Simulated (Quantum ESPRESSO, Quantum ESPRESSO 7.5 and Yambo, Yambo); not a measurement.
## RbCl (Pm-3m): a self-consistent loop beyond G0W0, cycle by cycle

Aim: iterate the self-energy on RbCl (Pm-3m) and follow the gap from cycle to cycle.

Method: LDA and many-body steps on it, plane waves, in Quantum ESPRESSO 7.5 and Yambo 5.3.0.

Most raw output is cut from this account.

### Step 1. The structure

Symmetry: Pm-3m, No. 221, cubic system. Conventional cell: a = 3.936 Å, b = 3.936 Å, c = 3.936 Å, α = 90.00°, β = 90.00°, γ = 90.00°. Nearest to Rb lie 8 Cl at 3.41 Å. Nearest to Cl lie 8 Rb at 3.41 Å. Farther neighbours and most contacts between anions are not listed.

The cell and positions are those that the Materials Project relaxed with its own functionals (PBE, PBE+U or r2SCAN), kept fixed. This is not the form that RbCl usually takes at ambient conditions.

### Step 2. Empty states on the mesh, 4×4×4 mesh, 97 bands

This step: Quantum ESPRESSO 7.5; DFT, LDA, plane waves, norm-conserving pseudopotentials.

The sums over transitions need many empty states on a uniform mesh; this step solves for them.

File pw.in:

```
&control
  calculation = 'nscf'
  prefix = 'x'
  outdir = 'o'
  pseudo_dir = 'pseudo'
/
&system
  ibrav = 0
  nat = 2
  ntyp = 2
  ecutwfc = 48.0
  nbnd = 97
  force_symmorphic = .true.
/
&electrons
  conv_thr = 1e-9
  electron_maxstep = 80
  diago_full_acc = .true.
  diago_thr_init = 5e-6
/
ATOMIC_SPECIES
  Rb 85.468 Rb.upf
  Cl 35.45 Cl.upf
CELL_PARAMETERS angstrom
  3.9359705100 0.0000000000 0.0000000000
  0.0000000000 3.9359705100 0.0000000000
  0.0000000000 0.0000000000 3.9359705100
ATOMIC_POSITIONS crystal
  Rb 0.0000000000 0.0000000000 0.0000000000
  Cl 0.5000000000 0.5000000000 0.5000000000
K_POINTS automatic
  4 4 4 0 0 0
```

Run with:

```sh
> OMP_NUM_THREADS=1 mpirun -n 4 pw.x -nk 4 -in pw.in > pw.out
```

Run time: 6 s. Hardware: 4 MPI ranks of Arm Neoverse V1, shared host; peak memory 0.3 GiB.

This step gave:

```
gap                                                           : 4.524 eV
k of the valence top                                          : 0, -0.5, -0.5
k of the conduction bottom                                    : 0, 0, 0
least direct gap                                              : 4.620 eV
k points computed                                             : 10
lowest point of the top converged band, above the valence top : 68.8368 eV
```

On this mesh the gap is 4.524 eV.

The density comes from a self-consistent run that is not shown.

### Step 3. Conversion and set-up

This step: Yambo 5.3.0; conversion and set-up on LDA, plane waves, norm-conserving pseudopotentials.

The states are converted to the many-body program's format and the q mesh is built.

Run with:

```sh
> (cd o/x.save; p2y > p2y.log; mv SAVE ../..); yambo > setup.log
```

### Step 4. G0W0

G0W0 replaces the xc potential by the self-energy, built once from these orbitals. Only a window of levels is corrected, while the sums run over the empty bands that the input names.

This step: G0W0 on LDA, plane waves, norm-conserving pseudopotentials.

File gw1.in:

```
HF_and_locXC
gw0
dyson
ppa
em1d
rim_cut
RandQpts= 1000000
RandGvec= 1 RL
EXXRLvcs= 48 Ry
VXCRLvcs= 192 Ry
Chimod= "HARTREE"
% BndsRnXp
 1 | 97 |
%
NGsBlkXp= 9 Ry
% LongDrXp
 1 | 1 | 1 |
%
% GbndRnge
 1 | 97 |
%
DysSolver= "n"
ExtendOut
PPAPntXp= 27.21138 eV
% QPkrange
 1 | 10 | 3 | 12 |
%
```

Run with:

```sh
> OMP_NUM_THREADS=1 mpirun -n 4 yambo -F gw1.in -J gw1 -C gw1 > gw1.log
```

This step gave:

* G0W0 gap on the mesh: 7.541 eV
* starting gap on the mesh: 4.524 eV
* k of the valence top: 0, -0.5, -0.5
* k of the conduction bottom: 0, 0, 0
* least direct G0W0 gap on the computed points: 7.638 eV
* Z at the valence top: 0.8079
* Z at the conduction bottom: 0.8666

The gap on the mesh goes from 4.52 eV to 7.54 eV, a correction of +3.02 eV.

### Step 5. evGW0, cycle 1

This step: evGW0 on LDA, plane waves, norm-conserving pseudopotentials.

gw2.in, as its differences from gw1.in of step 4:

```diff
@@ -27 +27,2 @@
 %
+GfnQPdb= "E < ./gw1/ndb.QP"
```

Run with:

```sh
> OMP_NUM_THREADS=1 mpirun -n 4 yambo -F gw2.in -J gw2,gw1_W -C gw2 > gw2.log
```

Numbers from this step:

```yaml
quasiparticle_gap_on_the_mesh: 7.813 eV
gap_of_the_density_functional_on_the_mesh: 4.524 eV
k_of_the_valence_top: 0, -0.5, -0.5
k_of_the_conduction_bottom: 0, 0, 0
least_direct_quasiparticle_gap_on_the_computed_points: 7.913 eV
z_at_the_valence_top: 0.8142
z_at_the_conduction_bottom: 0.8902
```

Against G0W0 in Yambo (4×4×4 mesh, 97 bands, screening to 122.5 eV, Godby-Needs plasmon pole), the gap moves by +0.272 eV.

The program's own table gives 8.145 eV, which is too large where the input levels are shifted: this version takes Σc at the unshifted level E₀, yet steps from the shifted one. The value above is the Newton step from E₀, E₀ + Z(Σc + Σx − Vxc), rebuilt from the printed columns.

### Step 6. evGW0, cycle 2

The corrected levels of the last cycle go back in.

gw3.in, as its differences from gw2.in of step 5:

```diff
@@ -27,2 +27,2 @@
 %
-GfnQPdb= "E < ./gw1/ndb.QP"
+GfnQPdb= "E < ./gw2_fix/ndb.QP"
```

Run with:

```sh
> OMP_NUM_THREADS=1 mpirun -n 4 yambo -F gw3.in -J gw3,gw1_W -C gw3 > gw3.log
```

This step gave:

- quasiparticle gap on the mesh: 7.838 eV
- gap of the density functional on the mesh: 4.524 eV
- k of the valence top: 0, -0.5, -0.5
- k of the conduction bottom: 0, 0, 0
- least direct quasiparticle gap on the computed points: 7.938 eV

Against the cycle before, the gap moves by +0.025 eV.

The program's own table gives 8.193 eV, which is too large where the input levels are shifted: this version takes Σc at the unshifted level E₀, yet steps from the shifted one. The value above is the Newton step from E₀, E₀ + Z(Σc + Σx − Vxc), rebuilt from the printed columns.

### Step 7. evGW0, cycle 3

gw4.in, as its differences from gw3.in of step 6:

```diff
@@ -27,2 +27,2 @@
 %
-GfnQPdb= "E < ./gw2_fix/ndb.QP"
+GfnQPdb= "E < ./gw3_fix/ndb.QP"
```

Run with:

```sh
> OMP_NUM_THREADS=1 mpirun -n 4 yambo -F gw4.in -J gw4,gw1_W -C gw4 > gw4.log
```

Numbers from this step:

* quasiparticle gap on the mesh: 7.841 eV
* gap of the density functional on the mesh: 4.524 eV
* k of the valence top: 0, -0.5, -0.5
* k of the conduction bottom: 0, 0, 0
* least direct quasiparticle gap on the computed points: 7.940 eV

Against the cycle before, the gap moves by +0.002 eV.

The program's own table gives 8.198 eV, which is too large where the input levels are shifted: this version takes Σc at the unshifted level E₀, yet steps from the shifted one. The value above is the Newton step from E₀, E₀ + Z(Σc + Σx − Vxc), rebuilt from the printed columns.

### Step 8. evGW, cycle 1

This step: evGW on LDA, plane waves, norm-conserving pseudopotentials.

gw5.in, as its differences from gw4.in of step 7:

```diff
@@ -27,2 +27,3 @@
 %
-GfnQPdb= "E < ./gw3_fix/ndb.QP"
+GfnQPdb= "E < ./gw1/ndb.QP"
+XfnQPdb= "E < ./gw1/ndb.QP"
```

Run with:

```sh
> OMP_NUM_THREADS=1 mpirun -n 4 yambo -F gw5.in -J gw5 -C gw5 > gw5.log
```

Numbers from this step:

- quasiparticle gap on the mesh: 8.382 eV
- gap of the density functional on the mesh: 4.524 eV
- k of the valence top: 0, -0.5, -0.5
- k of the conduction bottom: 0, 0, 0
- least direct quasiparticle gap on the computed points: 8.483 eV

Against G0W0 in Yambo (4×4×4 mesh, 97 bands, screening to 122.5 eV, Godby-Needs plasmon pole), the gap moves by +0.840 eV.

The program's own table gives 8.654 eV, which is too large where the input levels are shifted: this version takes Σc at the unshifted level E₀, yet steps from the shifted one. The value above is the Newton step from E₀, E₀ + Z(Σc + Σx − Vxc), rebuilt from the printed columns.

### Step 9. evGW, cycle 2

gw6.in, as its differences from gw5.in of step 8:

```diff
@@ -27,3 +27,3 @@
 %
-GfnQPdb= "E < ./gw1/ndb.QP"
-XfnQPdb= "E < ./gw1/ndb.QP"
+GfnQPdb= "E < ./gw5_fix/ndb.QP"
+XfnQPdb= "E < ./gw5_fix/ndb.QP"
```

Run with:

```sh
> OMP_NUM_THREADS=1 mpirun -n 4 yambo -F gw6.in -J gw6 -C gw6 > gw6.log
```

Numbers from this step:

```
quasiparticle gap on the mesh                         : 8.580 eV
gap of the density functional on the mesh             : 4.524 eV
k of the valence top                                  : 0, -0.5, -0.5
k of the conduction bottom                            : 0, 0, 0
least direct quasiparticle gap on the computed points : 8.681 eV
```

Against the cycle before, the gap moves by +0.198 eV.

The program's own table gives 8.897 eV, which is too large where the input levels are shifted: this version takes Σc at the unshifted level E₀, yet steps from the shifted one. The value above is the Newton step from E₀, E₀ + Z(Σc + Σx − Vxc), rebuilt from the printed columns.

### Step 10. evGW, cycle 3

gw7.in, as its differences from gw6.in of step 9:

```diff
@@ -27,3 +27,3 @@
 %
-GfnQPdb= "E < ./gw5_fix/ndb.QP"
-XfnQPdb= "E < ./gw5_fix/ndb.QP"
+GfnQPdb= "E < ./gw6_fix/ndb.QP"
+XfnQPdb= "E < ./gw6_fix/ndb.QP"
```

Run with:

```sh
> OMP_NUM_THREADS=1 mpirun -n 4 yambo -F gw7.in -J gw7 -C gw7 > gw7.log
```

This step gave:

| Quantity | Value |
| --- | --- |
| quasiparticle gap on the mesh | 8.623 eV |
| gap of the density functional on the mesh | 4.524 eV |
| k of the valence top | 0, -0.5, -0.5 |
| k of the conduction bottom | 0, 0, 0 |
| least direct quasiparticle gap on the computed points | 8.725 eV |

Against the cycle before, the gap moves by +0.044 eV.

The program's own table gives 8.950 eV, which is too large where the input levels are shifted: this version takes Σc at the unshifted level E₀, yet steps from the shifted one. The value above is the Newton step from E₀, E₀ + Z(Σc + Σx − Vxc), rebuilt from the printed columns.

### Step 11. evGW, cycle 4

gw8.in, as its differences from gw7.in of step 10:

```diff
@@ -27,3 +27,3 @@
 %
-GfnQPdb= "E < ./gw6_fix/ndb.QP"
-XfnQPdb= "E < ./gw6_fix/ndb.QP"
+GfnQPdb= "E < ./gw7_fix/ndb.QP"
+XfnQPdb= "E < ./gw7_fix/ndb.QP"
```

Run with:

```sh
> OMP_NUM_THREADS=1 mpirun -n 4 yambo -F gw8.in -J gw8 -C gw8 > gw8.log
```

Numbers from this step:

```yaml
quasiparticle_gap_on_the_mesh: 8.633 eV
gap_of_the_density_functional_on_the_mesh: 4.524 eV
k_of_the_valence_top: 0, -0.5, -0.5
k_of_the_conduction_bottom: 0, 0, 0
least_direct_quasiparticle_gap_on_the_computed_points: 8.735 eV
```

Against the cycle before, the gap moves by +0.010 eV.

The program's own table gives 8.962 eV, which is too large where the input levels are shifted: this version takes Σc at the unshifted level E₀, yet steps from the shifted one. The value above is the Newton step from E₀, E₀ + Z(Σc + Σx − Vxc), rebuilt from the printed columns.

### Step 12. Side by side

| run | mesh | bands | screening cutoff (eV) | DFT gap (eV) | gap on the mesh (eV) | direct (eV) |
| --- | --- | --- | --- | --- | --- | --- |
| G0W0 | 4×4×4 | 97 | 122.5 | 4.524 | 7.541 | 7.638 |
| evGW0, cycle 1 | 4×4×4 | 97 | 122.5 | 4.524 | 7.813 | 7.913 |
| evGW0, cycle 2 | 4×4×4 | 97 | 122.5 | 4.524 | 7.838 | 7.938 |
| evGW0, cycle 3 | 4×4×4 | 97 | 122.5 | 4.524 | 7.841 | 7.940 |
| evGW, cycle 1 | 4×4×4 | 97 | 122.5 | 4.524 | 8.382 | 8.483 |
| evGW, cycle 2 | 4×4×4 | 97 | 122.5 | 4.524 | 8.580 | 8.681 |
| evGW, cycle 3 | 4×4×4 | 97 | 122.5 | 4.524 | 8.623 | 8.725 |
| evGW, cycle 4 | 4×4×4 | 97 | 122.5 | 4.524 | 8.633 | 8.735 |

### Step 13. What came out

| Property | Result |
| --- | --- |
| G0W0 | 7.541 eV |
| evGW0, cycle 1 | 7.813 eV |
| evGW0, cycle 2 | 7.838 eV |
| evGW0, cycle 3 | 7.841 eV |
| evGW, cycle 1 | 8.382 eV |
| evGW, cycle 2 | 8.580 eV |
| evGW, cycle 3 | 8.623 eV |
| evGW, cycle 4 | 8.633 eV |
| known limits | not at the basis limit; no spin-orbit coupling; coarse k mesh |

In words: evGW0 ends at 7.84 eV, +0.30 eV from G0W0, after 3 cycles; the last moved the gap by 0.002 eV. evGW ends at 8.63 eV, +1.09 eV from G0W0, after 4 cycles; the last moved the gap by 0.010 eV. Bands and cutoff are finite, so the gap is not at the basis limit. The miss can reach some tenths of an eV and take either sign; the mesh is an error of its own. The 4×4×4 mesh is coarse for this cell, which bears on the long-range parts of exchange and screening. The many-body steps are scalar-relativistic: spin-orbit coupling is not in them.

[Paths, hosts, dates, memory and timing lines, banners, echoed tables and standing remarks are left out of the program output.]

[Logs are printed without paths, hosts, clocks, repeated set-up lines and the standing remarks that a program may print on its own settings, such as how far it seeks lower states.]

[Runs of the session that timed out or met a known fault of the program may be left out.]

[Hosts, paths, dates, database ids (printed as entryN), source tags and the programs' standing remarks are cut or masked in the printed files.]
